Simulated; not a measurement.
# A convergence test on CsSnBr3 (Pm-3m): k mesh of the density

Aim: see how gap, energy and time of CsSnBr3 (Pm-3m) follow the k mesh of the density.

Program: an electronic-structure code. Level of theory: DFT, PBE, plane waves, PAW. Results are calculated unless marked as measured.

**1. Set-up**

Symmetry: Pm-3m, No. 221, cubic system. The conventional cell has a = 5.796 Å, b = 5.796 Å, c = 5.796 Å, α = 90.00°, β = 90.00°, γ = 90.00°. Nearest to Cs lie 12 Br at 4.10 Å. Nearest to Sn lie 6 Br at 2.90 Å. Br has 2 Sn at 2.90 Å and 4 Cs at 4.10 Å nearest. Farther neighbours and most contacts between anions are not listed.

Geometry: measured lattice cell, ions relaxed with PBE; the structure entry is the Materials Project's. The runs that relaxed it are not among those shown. Spin-orbit coupling is left out unless a step names it. The default PAW set here is soft_2. Its files were made with PBE.

**2. k mesh of the density: 2×2×2**

input.yaml reads:

```yaml
crystal:
  lattice:
    - [5.7956, 0.0, 0.0]
    - [0.0, 5.7956, 0.0]
    - [0.0, 0.0, 5.7956]
  atoms:
    - { symbol: Cs, position: [0.0, 0.0, 0.0] }
    - { symbol: Sn, position: [0.5, 0.5, 0.5] }
    - { symbol: Br, position: [0.5, 0.0, 0.5] }
    - { symbol: Br, position: [0.5, 0.5, 0.0] }
    - { symbol: Br, position: [0.0, 0.5, 0.5] }
kpoints:
  mp_grid: { grid: [2, 2, 2] }
  band_path:
    path: [[0.0, 0.0, 0.0], [0.0, 0.5, 0.0], [0.5, 0.5, 0.0], [0.5, 0.5, 0.5]]
    npoints: 1
hamiltonian:
  xc: pbe
scf:
  occupations: { method: fixed }
  n_extra_bands: 5
output:
  eigenvalues: true
  write_density: true
  write_potential: true
  elf: true
  volumetric_format: npy
```

The run is started by

```sh
dft run input.yaml --threads 3 --pin off --max-ram 92160MiB --backend cuda --events-out ev --progress --plain --runs-dir out --devices 1 --max-vram 13GiB
```

Numbers of over 12 decimals in the logs are rounded to 6 here.

Output:

```text
scf.n_extra_bands = 5 over 22 filled bands (N_el = 44.0): the run solves 27 bands
GPUs: using 1 of 1 available (devices: 1).
Engine: dft, x86_64-unknown-linux-gnu
Pseudopotentials: kind: paw
Pseudopotential: Cs, paw, valence charge 9, recommended cutoff 420 eV (normal), Cs.paw
Pseudopotential: Sn, paw, valence charge 14, recommended cutoff 420 eV (normal), Sn.paw
Pseudopotential: Br, paw, valence charge 7, recommended cutoff 420 eV (normal), Br.paw
Functional definition: PBE
  parameter kappa = 0.804
  parameter beta = 0.066725
  exchange = pbe_x(kappa = kappa, mu = beta*pi^2/3)
  correlation = pbe_c(beta = beta)
concurrent solve slots: 2 of 3 are kept, ahead of what memory takes: no pass of the eigensolver takes more rounds on 2
device memory: the entry about to start is reckoned to put 1.8 GiB on a device that reports 46.1 GiB free (of which the cap on the GPU budget leaves the run 13.0 GiB)
GPU FFT provider: cuFFT
GPU libraries: cuBLAS 13.8.2, cuFFT 12.4.0, cuSOLVER 12.3.4
Crystal: 5 atoms, lattice volume = 194.668 Å³
Basis set: ecut = 420 eV, 3791 PW (Γ)
Bands: 27, of which v1, the nominal top of the filled ones, is band 22 counted from 1 (21 counted from 0)
Symmetry: 48 space group operations
Space group: Pm-3m (ITA 221), of the structure as read, at distance tolerance 5.8e-5 Å
k-points: 4 of 8
Non-local potential: Cs, projectors of the file, l = 0: 3, l = 1: 2, l = 2: 2, l = 3: 2
Non-local potential: Sn, projectors of the file, l = 0: 2, l = 1: 2, l = 2: 2, l = 3: 2
Non-local potential: Br, projectors of the file, l = 0: 2, l = 1: 2, l = 2: 2
PAW form: soft (Blöchl's): semilocal exchange-correlation on the pseudo side does not see the compensation charge
PAW one-centre angular grid: Cs, 194 points (default); XC on 64 Gauss nodes
PAW one-centre angular grid: Sn, 590 points (default); XC on 64 Gauss nodes
PAW one-centre angular grid: Br, 110 points (default); XC on 64 Gauss nodes
Initial density: superposition of atomic densities (neutral atoms: chi_scale 0, normalization atom), corrected by the library's trained network
Initial wavefunctions: pseudopotential atomic-orbital guess
GPU buffer pool allocated for 64000 grid points (all kernels)
GPU transforms: local potential and band sums: pruned to the plane-wave sphere, on 40×40×40
Functional: x = pbe(κ = 0.804, μ = 0.219515), c = pbe(β = 0.066725)
SCF iter   1: F=—  HF=-20049.863116 eV  |F-HF|=—  |Δ(HF+E_count)|=         —  Δρ=5.71e-3  dr2=8.92e-2  ethr=1.77e-3  ⟨swp⟩=5.8  Hψ=455  notcnv=0  defer=10
preconditioner: auto → Resta (q_TF=auto, 2.129 Å⁻¹)  ε∞=3.7  [insulator: Δε(μ)=0.397 eV  Ē_g=8.234 eV  n_scr=26 (ndim 8)  ℏωp=13.6 eV  f_vac=0.042  ε∞_Penn≈3.7]
SCF iter   2: F=—  HF=-20049.842833 eV  |F-HF|=—  |Δ(HF+E_count)|=   2.03e-2  Δρ=2.82e-3  dr2=2.12e-2  ethr=2.03e-4  ⟨swp⟩=2.0  Hψ=159  notcnv=0  defer=10
SCF iter   3: F=—  HF=-20049.837754 eV  |F-HF|=—  |Δ(HF+E_count)|=   5.08e-3  Δρ=4.61e-4  dr2=1.05e-3  ethr=4.82e-5  ⟨swp⟩=2.8  Hψ=156  notcnv=0  defer=10
SCF iter   4: F=—  HF=-20049.837574 eV  |F-HF|=—  |Δ(HF+E_count)|=   1.80e-4  Δρ=9.69e-5  dr2=5.26e-5  ethr=2.40e-6  ⟨swp⟩=2.2  Hψ=174  notcnv=0  defer=10
SCF iter   5: F=—  HF=-20049.837603 eV  |F-HF|=—  |Δ(HF+E_count)|=   2.89e-5  Δρ=4.30e-5  dr2=5.16e-6  ethr=1.19e-7  ⟨swp⟩=2.5  Hψ=196  notcnv=0  defer=10
SCF iter   6: F=—  HF=-20049.837603 eV  |F-HF|=—  |Δ(HF+E_count)|=   5.02e-7  Δρ=1.31e-5  dr2=4.39e-7  ethr=1.17e-8  ⟨swp⟩=2.0  Hψ=186  notcnv=0  defer=10
SCF iter   7: F=-20049.837603 eV  HF=-20049.837603 eV  |F-HF|=2.94e-8  |Δ(HF+E_count)|=   3.38e-7  Δρ=2.51e-6  dr2=1.52e-8  ethr=2.27e-10  ⟨swp⟩=11.8  Hψ=557  notcnv=0
SCF 1 converged in 7 iterations: F = -20049.837603 eV  dr2 = 1.52e-8
[...]
concurrent solve slots: 2 of 3 are kept, ahead of what memory takes: no pass of the eigensolver takes more rounds on 2
device memory: the entry about to start is reckoned to put 1.2 GiB on a device that reports 45.9 GiB free (of which the cap on the GPU budget leaves the run 13.0 GiB)
NSCF: frozen V_eff on 4 k-points
SCF converged after 7 iterations
Free energy (F): -20049.837603 eV
Harris-Foulkes:  -20049.837603 eV  (|F-HF|=2.94e-8)
Internal energy: -20049.837603 eV  (E = F + TS)
E sigma→0 (E₀):  -20049.837603 eV
Fermi energy:    4.881107 eV
--- Per-component energies (eV) ---
  E_band       = -279.806138
  E_kinetic    = 730.079570
  E_local      = -2510.606301  (includes V_loc(G=0)·N_el)
  E_nonlocal   = 207.919075
  E_hartree    = 1114.528091
  E_xc         = -1353.476634
  E_vxc        = -536.232263  (∫ρ·V_xc dr)
  E_paw        = -15936.359754  (= ΣΔE_a)
  E_vpaw       = -400.022317  (= ΣTr[D̂ρ^β])
  E_aug_tail   = -0.000002  (compensation charges beyond the density's cutoff)
  E_ewald      = -2301.921647
  E_smearing   = -0.000000  (= −TS)
  E_closure    = -0.000000  (closes the sum)
  Σ components = -20049.837603   (vs F -20049.837603, Δ=0.00e0)
--- Band table (eV) ---
  k-point 0: bands = [... 18 lower, 1.7675, 1.9124, 1.9124, 1.9124, 7.0254, 8.0248, 8.0248, 8.6572, ... 1 higher]
  k-point 1: bands = [... 18 lower, 1.6229, 1.7838, 1.7838, 2.8263, 6.2247, 8.4903, 9.1115, 9.1119, ... 1 higher]
  k-point 2: bands = [... 18 lower, 1.4952, 1.4952, 2.2792, 3.8738, 5.7541, 5.7541, 8.7554, 9.1760, ... 1 higher]
  k-point 3: bands = [... 18 lower, 2.2925, 2.2925, 2.2925, 4.8811, 5.2056, 5.2056, 5.2056, 8.4997, ... 1 higher]
```

It took 4.8 s on 1 × NVIDIA H100 80GB HBM3 (shared by 6 runs) with 3 threads of AMD EPYC 7R13 (Zen 3), shared host; peak memory 0.91 GiB; 3.9 s of CPU time.

This step gave:

- gap: 0.3245 eV
- valence top at: R
- conduction bottom at: R
- least direct gap: 0.3245 eV

The gap is direct, at (0.500, 0.500, 0.500).

**3. k mesh of the density: 4×4×4 (the default)**

input.yaml, the sections that differ from step 2:

```yaml
kpoints:
  mp_grid: { grid: [4, 4, 4] }
  band_path:
    path:
      - [[0.0, 0.0, 0.0], [0.0, 0.5, 0.0], [0.5, 0.5, 0.0], [0.0, 0.0, 0.0], [0.5, 0.5, 0.5], [0.0, 0.5, 0.0]]
      - [[0.5, 0.5, 0.5], [0.5, 0.5, 0.0]]
    npoints: 10
scf:
  occupations: { method: fermi_dirac, width: 0.02 }
  n_extra_bands: 5
# crystal, hamiltonian, output: as in step 2
```

Output:

```text
[...]
GPUs: using 1 of 1 available (devices: 1).
[...]
GPU FFT provider: cuFFT
GPU libraries: cuBLAS 13.8.2, cuFFT 12.4.0, cuSOLVER 12.3.4
Crystal: 5 atoms, lattice volume = 194.668 Å³
Basis set: ecut = 420 eV, 3791 PW (Γ)
Bands: 27, of which v1, the nominal top of the filled ones, is band 22 counted from 1 (21 counted from 0)
Symmetry: 48 space group operations
[...]
k-points: 10 of 64
[...]
--- Band table (eV; the first three rows and the last of 10) ---
  k-point 0: bands = [... 18 lower, 1.7017, 1.8455, 1.8455, 1.8455, 7.0005, 7.9973, 7.9973, 8.6483, ... 1 higher]
  k-point 1: bands = [... 18 lower, 1.6288, 1.7743, 1.7743, 1.9714, 7.5979, 8.0719, 8.3993, 8.4660, ... 1 higher]
  k-point 2: bands = [... 18 lower, 1.5595, 1.7183, 1.7183, 2.8077, 6.2935, 8.4559, 9.0771, 9.0864, ... 1 higher]
  k-point 9: bands = [... 18 lower, 2.2210, 2.2210, 2.2210, 4.8930, 5.2702, 5.2702, 5.2702, 8.4824, ... 1 higher]
[key lines of the parts left out:]
SCF converged after 6 iterations
Free energy (F): -20050.647424 eV
Fermi energy:    5.070596 eV
```

Elapsed: 10 s, on 1 × NVIDIA H100 80GB HBM3 (shared by 6 runs) with 3 threads; peak memory 0.92 GiB.

Numbers from this step:

```
gap                  : 0.3771 eV
valence top at       : R
conduction bottom at : R
least direct gap     : 0.3771 eV
```

The gap is 0.377 eV, +0.053 eV from the run before at this level.

**4. k mesh of the density: 6×6×6**

input.yaml, the sections that differ from step 3:

```yaml
kpoints:
  mp_grid: { grid: [6, 6, 6] }
  band_path:
    path: [[0.0, 0.0, 0.0], [0.0, 0.5, 0.0], [0.5, 0.5, 0.0], [0.5, 0.5, 0.5]]
    npoints: 1
scf:
  occupations: { method: fixed }
  n_extra_bands: 5
output:
  eigenvalues: true
# crystal, hamiltonian: as in step 3
```

Output:

```text
[...]
GPUs: using 1 of 1 available (devices: 1).
[...]
GPU FFT provider: cuFFT
GPU libraries: cuBLAS 13.8.2, cuFFT 12.4.0, cuSOLVER 12.3.4
Crystal: 5 atoms, lattice volume = 194.668 Å³
Basis set: ecut = 420 eV, 3791 PW (Γ)
Bands: 27, of which v1, the nominal top of the filled ones, is band 22 counted from 1 (21 counted from 0)
Symmetry: 48 space group operations
[...]
k-points: 20 of 216
[...]
--- Band table (eV; the first three rows and the last of 20) ---
  k-point 0: bands = [... 18 lower, 1.6937, 1.8372, 1.8372, 1.8372, 6.9977, 7.9941, 7.9941, 8.6471, ... 1 higher]
  k-point 1: bands = [... 18 lower, 1.6568, 1.7993, 1.7993, 1.8565, 7.2843, 8.1718, 8.2166, 8.7486, ... 1 higher]
  k-point 2: bands = [... 18 lower, 1.5859, 1.7368, 1.7368, 2.2490, 7.2261, 8.0008, 8.6530, 8.7416, ... 1 higher]
  k-point 19: bands = [... 18 lower, 2.2122, 2.2122, 2.2122, 4.8938, 5.2772, 5.2772, 5.2772, 8.4804, ... 1 higher]
[key lines of the parts left out:]
SCF converged after 6 iterations
Free energy (F): -20050.700614 eV
Fermi energy:    4.893788 eV
```

Elapsed: 6.6 s, on 1 × NVIDIA H100 80GB HBM3 (shared by 6 runs) with 3 threads; peak memory 0.92 GiB; 3.1 s of CPU time.

Numbers from this step:

* gap: 0.3834 eV
* valence top at: R
* conduction bottom at: R
* least direct gap: 0.3834 eV

The gap is 0.383 eV, +0.006 eV from the run before at this level.

**5. The series**

Differences are against the last row; a negative gap means that bands overlap, and a run with a band path holds that path's time. Times are wall times on 1 × NVIDIA H100 80GB HBM3 (shared by 6 runs) with 3 threads of AMD EPYC 7R13 (Zen 3), shared host, good to a factor of about two.

```tsv
k mesh of the density	gap (eV)	direct gap (eV)	gap error (eV)	energy error (meV/atom)	irreducible k	time
2×2×2	0.325	0.325	−0.059	+172.6	4	4.8 s
4×4×4	0.377	0.377	−0.006	+10.6	10	10 s
6×6×6	0.383	0.383	+0.000	+0.0	20	6.6 s
```

**6. Outcome**

```yaml
2x2x2: 0.325 eV
4x4x4: 0.377 eV
6x6x6: 0.383 eV
```

In words: The gap holds to 0.02 eV from 4×4×4 on. At 2×2×2 the gap is off by −0.059 eV and the energy by +173 meV/atom. The gap is read over the mesh and added points near the edges, so meshes differ mainly through the density and, for a hybrid, the exchange operator.

[Paths, hosts, dates, memory and timing lines, banners, echoed tables and standing remarks are left out of the program output.]

[Logs are printed without paths, hosts, clocks, repeated set-up lines and the standing remarks that a program may print on its own settings, such as how far it seeks lower states.]

[Runs of the session that timed out or met a known fault of the program may be left out.]

[Cells called generated may have been cut or substituted from an entry of the Crystallography Open Database or the Materials Project.]

[Hosts, paths, dates, database ids (printed as entryN), source tags and the programs' standing remarks are cut or masked in the printed files.]
